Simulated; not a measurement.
# TlBr (Fm-3m): a volume series of phonon spectra, part 2 of 5

Which modes of TlBr drive its thermal expansion? The starting cell is a computed one from a database.

DFT LDA, scalar-relativistic, plane waves, PAW.

So far. Step 2 (Probe on a coarse mesh): The start is under -2.3 GPa at this level and looks like an insulator or semiconductor on this mesh.

### Step 4. A second relaxation

The relaxation is run once more from where the first one ended, as the script does after a large change of volume or of the gap, with mesh and occupations reviewed.

Contents of input.yaml:

```yaml
crystal:
  lattice:
    - [0.0, 3.2120505859, 3.2120505859]
    - [3.2120505859, 0.0, 3.2120505859]
    - [3.2120505859, 3.2120505859, 0.0]
  atoms:
    - { symbol: Tl, position: [0.0, 0.0, 0.0] }
    - { symbol: Br, position: [0.5, 0.5, 0.5] }
kpoints:
  mp_grid: { grid: [8, 8, 8] }
hamiltonian:
  xc: lda
scf:
  occupations: { method: gaussian, width: 0.02 }
output:
  forces: true
  stress: true
  eigenvalues: true
  write_density: true
  write_potential: true
  elf: true
  volumetric_format: npy
relax:
  adjacent_minimum: "off"
  f_tol: 0.005
  max_steps: 80
  cell: { stress_tol: 0.05 }
```

Run with:

```bash
> dft run input.yaml --threads 2 --pin off --max-ram 5120MiB --backend cpu --events-out ev --progress --plain --runs-dir out
```

Numbers of over 12 decimals in the logs are rounded to 6 here.

The program printed:

```text
[...]
Crystal: 2 atoms, lattice volume = 66.279 Å³
Basis set: ecut = 420 eV, 1291 PW (Γ)
Bands: 14, of which v1, the nominal top of the filled ones, is band 10 counted from 1 (9 counted from 0)
Symmetry: 48 space group operations
[...]
k-points: 29 of 512
[...]
SCF iter   1: F=—  HF=-13841.895515 eV  |F-HF|=—  |Δ(HF+E_count)|=         —  Δρ=4.43e-3  dr2=1.41e-2  ethr=1.77e-3  ⟨swp⟩=6.8  Hψ=2335  notcnv=0
[...]
SCF iter   6: F=-13841.889171 eV  HF=-13841.889171 eV  |F-HF|=9.28e-10  |Δ(HF+E_count)|=   5.16e-9  Δρ=1.53e-6  dr2=1.25e-9  ethr=4.20e-10  ⟨swp⟩=7.0  Hψ=2706  notcnv=0
SCF 1 converged in 6 iterations: F = -13841.889171 eV  dr2 = 1.25e-9
[...]
relax step   1: F+E_penalty+E_count = -13841.88917149 eV  Δ(F+E_penalty+E_count) = +0.000e0 eV  max|allowed force component| = 3.892e-29 eV/Å  Δτ_max = 0.0000 Å  P = -0.039 GPa  Ω = 66.279 Å³  (6 SCF iters, dr2 threshold 1.00e-7 eV, accepted)
[...]
SCF iter   1: F=—  HF=-13841.889175 eV  |F-HF|=—  |Δ(HF+E_count)|=         —  Δρ=1.96e-6  dr2=1.94e-9  ethr=1.84e-7  ⟨swp⟩=4.1  Hψ=3744  notcnv=0
eigensolver tolerance schedule: the retry pair's looser diagonalisation over-reported the residual by 18977.90 of it (diagonalisation noise at an unbounded share of the residual, at the tolerance the schedule requests for it); recorded, not acted on — ethr = c·dr2/N_el stays at c = 1.0e-1
[...]
SCF iter   2: F=—  HF=-13841.889171 eV  |F-HF|=—  |Δ(HF+E_count)|=   3.96e-6  Δρ=7.56e-7  dr2=3.15e-10  ethr=9.70e-12  ⟨swp⟩=4.0  Hψ=1127  notcnv=0
[...]
SCF iter   4: F=-13841.889171 eV  HF=-13841.889171 eV  |F-HF|=3.64e-12  |Δ(HF+E_count)|=  7.28e-12  Δρ=7.93e-8  dr2=1.48e-12  ethr=1.00e-12  ⟨swp⟩=6.4  Hψ=1936  notcnv=0
SCF 2 converged in 4 iterations: F = -13841.889171 eV  dr2 = 1.48e-12
relax step   2: F+E_penalty+E_count = -13841.88917149 eV  Δ(F+E_penalty+E_count) = -5.566e-10 eV  max|allowed force component| = 4.483e-29 eV/Å  Δτ_max = 0.0000 Å  P = -0.039 GPa  Ω = 66.279 Å³  stress off target by 3.92e-2 GPa  SCF on the basis re-selected at this cell (its energy is not comparable with the rows above)  (4 SCF iters)
basis re-selected at this cell: Δ(F+E_penalty+E_count) = -5.566e-10 eV, ΔP = +0.000 GPa vs the last step (what re-selecting the basis moved, of the pressure what is left beyond the Pulay correction that the steps carried, after the strain that the cell walked since its last selection, with what the two solves' SCF thresholds leave and, on support functions, any second-order correction that the steps lacked; it is no  [...]
SCF converged after 4 iterations
Free energy (F): -13841.889171 eV
[...]
Internal energy: -13841.889171 eV  (E = F + TS)
E sigma→0 (E₀):  -13841.889171 eV
Fermi energy:    5.627077 eV
[...]
--- Stress (GPa, compression-positive) ---
       -0.039159      -0.000000       0.000000
        0.000000      -0.039159      -0.000000
       -0.000000       0.000000      -0.039159
  P = ⅓ Tr σ = -0.0392 GPa (-0.392 kbar)
--- Band table (eV; the first three rows and the last of 29) ---
  k-point 0: bands = [... 6 lower, 0.2565, 2.6792, 2.6792, 2.6792, 11.0645, 11.0645, 11.0645, 12.5913]
  k-point 1: bands = [... 6 lower, -0.0292, 2.7107, 2.7107, 3.0284, 9.8291, 10.4675, 10.4675, 12.4160]
  k-point 2: bands = [... 6 lower, -0.5493, 2.7918, 2.7918, 3.7395, 8.2158, 9.5251, 9.5251, 12.4096]
  k-point 28: bands = [... 6 lower, -0.1403, 1.4703, 1.4703, 3.7736, 8.3766, 9.7090, 9.7090, 13.6426]
--- Relaxed structure (1 steps of the walk, 1 accepted, 1 SCFs on fresh bases) ---
[...]
cell:  # Å, volume = 66.2792 Å³
    - [0.0, 3.2120505859, 3.2120505859]
    - [3.2120505859, 0.0, 3.2120505859]
    - [3.2120505859, 3.2120505859, 0.0]
  atoms:
    - { symbol: Tl, position: [0.0, 0.0, 0.0] }
    - { symbol: Br, position: [0.500000, 0.500000, 0.500000] }
```

The job ended after 2 s (2 threads of Arm Neoverse V1, shared host; peak memory 0.32 GiB).

Little changed from the start: no atom moved by 0.005 Å and no cell edge by 0.1 %.

Valence density in the ac plane of the conventional cell at fractional y = 0.000, with atoms of Tl and Br within 0.2 Å of it. It is the smooth field of the valence electrons, not physical close to the nuclei.

Ten steps, logarithmic in the rise over the least value, from '_' (0.0 e/Å³) to '@' (7.8 e/Å³), each cell a mean:
```
@@%%**--..::==++++==++++--::::==##@@
##**==::....--++++++++==::....--++##
++==::..__..::--======::..____::--==
::::..______....::::::..________..::
::....________....::....________..::
----::..____..::------..______..::--
++==--::....::==****++--......::==++
++++==--..::==**%%%%##++--..::==++++
::++++--::::++##@@@@%%**--::::==++==
==++++--::::==##@@@@%%**--..::==++++
++++==::....--++####**==::....--++++
====::..____::--==++==::..__..::--==
::::..________..::::::..______....::
::....________..::::....________....
----..______..::------::..____..::--
**++--......::==++++==--::....::==**
%%##++--..::==++++++++==--..::==**%%
@@%%**--::::==++==::++++--::::++##@@
```
Columns run along a (6.4 Å), rows up along c (6.4 Å), edges of the conventional cell, whose origin can differ from the input's. Atoms in or near the plane, at fractional coordinates: Tl at (0.00, 0.00), Tl at (0.50, 0.50), Br at (0.50, 0.00), Br at (0.00, 0.50).

ELF in the ac plane of the conventional cell at fractional y = 0.000, with atoms of Tl and Br within 0.2 Å of it. It is the smooth field of the valence electrons, not physical close to the nuclei.

Values, 10 rows by 16 columns, each cell a mean:
```
0.14 0.31 0.39 0.21 0.26 0.72 0.80 0.47 0.36 0.71 0.82 0.45 0.16 0.33 0.37 0.19
0.35 0.33 0.25 0.11 0.12 0.42 0.65 0.73 0.74 0.70 0.54 0.21 0.08 0.19 0.30 0.34
0.31 0.27 0.17 0.07 0.04 0.09 0.17 0.22 0.23 0.20 0.13 0.05 0.04 0.12 0.23 0.30
0.79 0.79 0.66 0.30 0.11 0.24 0.36 0.37 0.36 0.37 0.31 0.14 0.16 0.53 0.76 0.80
0.17 0.59 0.83 0.48 0.18 0.34 0.35 0.11 0.09 0.24 0.39 0.22 0.27 0.75 0.78 0.30
0.36 0.71 0.82 0.45 0.16 0.33 0.37 0.19 0.14 0.31 0.39 0.21 0.26 0.72 0.80 0.47
0.74 0.70 0.54 0.21 0.08 0.19 0.30 0.34 0.35 0.33 0.25 0.11 0.12 0.42 0.65 0.73
0.23 0.20 0.13 0.05 0.04 0.12 0.23 0.30 0.31 0.27 0.17 0.07 0.04 0.09 0.17 0.22
0.36 0.37 0.31 0.14 0.16 0.53 0.76 0.80 0.79 0.79 0.66 0.30 0.11 0.24 0.36 0.37
0.09 0.24 0.39 0.22 0.27 0.75 0.78 0.30 0.17 0.59 0.83 0.48 0.18 0.34 0.35 0.11
```
Columns run along a (6.4 Å), rows up along c (6.4 Å), edges of the conventional cell, whose origin can differ from the input's. Atoms in or near the plane, at fractional coordinates: Tl at (0.00, 0.00), Tl at (0.50, 0.50), Br at (0.50, 0.00), Br at (0.00, 0.50).

Electrostatic potential energy in the ac plane of the conventional cell at fractional y = 0.000, with atoms of Tl and Br within 0.2 Å of it. With pseudopotentials it is smooth inside the atoms' cores, unlike the true potential.

Ten even steps from '_' (-65 eV) to '@' (9 eV), each cell a mean:
```
----++%%@@@@%%--____..**@@@@@@##==--
--==##@@@@@@@@##--::++%%@@@@@@%%**==
##%%@@@@@@@@@@@@%%%%@@@@@@@@@@@@%%##
@@@@@@@@@@@@@@@@@@@@@@@@@@@@@@@@@@@@
@@@@@@@@@@@@@@@@@@@@@@@@@@@@@@@@@@@@
@@@@@@@@@@@@@@@@%%%%@@@@@@@@@@@@@@@@
++##@@@@@@@@@@##++++**%%@@@@@@@@%%**
__::##@@@@@@%%==------**@@@@@@@@++..
____++@@@@@@##--------++%%@@@@%%::__
__..**@@@@@@##==------++%%@@@@%%--__
::++%%@@@@@@%%**==--==##@@@@@@@@##--
%%@@@@@@@@@@@@%%####%%@@@@@@@@@@@@%%
@@@@@@@@@@@@@@@@@@@@@@@@@@@@@@@@@@@@
@@@@@@@@@@@@@@@@@@@@@@@@@@@@@@@@@@@@
%%@@@@@@@@@@@@@@@@@@@@@@@@@@@@@@@@%%
++**%%@@@@@@@@%%**++##@@@@@@@@@@##++
----**@@@@@@@@++..__::##@@@@@@%%==--
----++%%@@@@%%::______++@@@@@@##----
```
Columns run along a (6.4 Å; values clipped at the 3rd and 97th percentile), rows up along c (6.4 Å), edges of the conventional cell, whose origin can differ from the input's. Atoms in or near the plane, at fractional coordinates: Tl at (0.00, 0.00), Tl at (0.50, 0.50), Br at (0.50, 0.00), Br at (0.00, 0.50).

### Step 5. Tight relaxation

The thresholds are tightened for a last relaxation ahead of the phonons, and where mesh or smearing change with them the cell follows.

input.yaml, the sections that differ from step 4:

```yaml
scf:
  occupations: { method: fixed }
output:
  forces: true
  stress: true
  eigenvalues: true
relax:
  adjacent_minimum: "off"
  f_tol: 0.001
  max_steps: 60
  cell: { stress_tol: 0.01 }
# crystal, kpoints, hamiltonian: as in step 4
```

The program printed:

```text
[...]
Crystal: 2 atoms, lattice volume = 66.279 Å³
Basis set: ecut = 420 eV, 1291 PW (Γ)
Bands: 14, of which v1, the nominal top of the filled ones, is band 10 counted from 1 (9 counted from 0)
Symmetry: 48 space group operations
[...]
k-points: 29 of 512
[...]
k-point 28: bands = [... 6 lower, -0.1299, 1.4780, 1.4780, 3.7873, 8.3906, 9.7247, 9.7247, 13.6589]
--- Relaxed structure (2 steps of the walk, 2 accepted, 1 SCFs on fresh bases) ---
[...]
cell:  # Å, volume = 66.2020 Å³
    - [0, 3.210804, 3.210804]
    - [3.210804, 0, 3.210804]
    - [3.210804, 3.210804, 0]
  atoms:
    - { symbol: Tl, position: [0, 0, 0] }
    - { symbol: Br, position: [0.500000, 0.500000, 0.500000] }
[key lines of the parts left out:]
SCF converged after 5 iterations
Free energy (F): -13841.889181 eV
Fermi energy:    4.896359 eV
P = ⅓ Tr σ = -0.0086 GPa (-0.086 kbar)
```

Wall time 2.7 s (2 threads); peak memory 0.32 GiB; 5.1 s of CPU time.

Little changed from the start: no atom moved by 0.005 Å and no cell edge by 0.1 %.

Numbers from this step:

- pressure: -0.008595 GPa
- gap on the k-mesh: 1.490 eV
- volume per atom: 33.10 Å³

The residual pressure is -0.0086 GPa, small enough for phonons.

[end of part 2 of 5]

[Logs are printed without paths, hosts, clocks, repeated set-up lines and the standing remarks that a program may print on its own settings, such as how far it seeks lower states.]

[Hosts, paths, dates, database ids (printed as entryN), source tags and the programs' standing remarks are cut or masked in the printed files.]

[A step with changed settings may run another functional than the one named; its input shows which.]

[Of the runs on displaced cells, only some may be shown.]
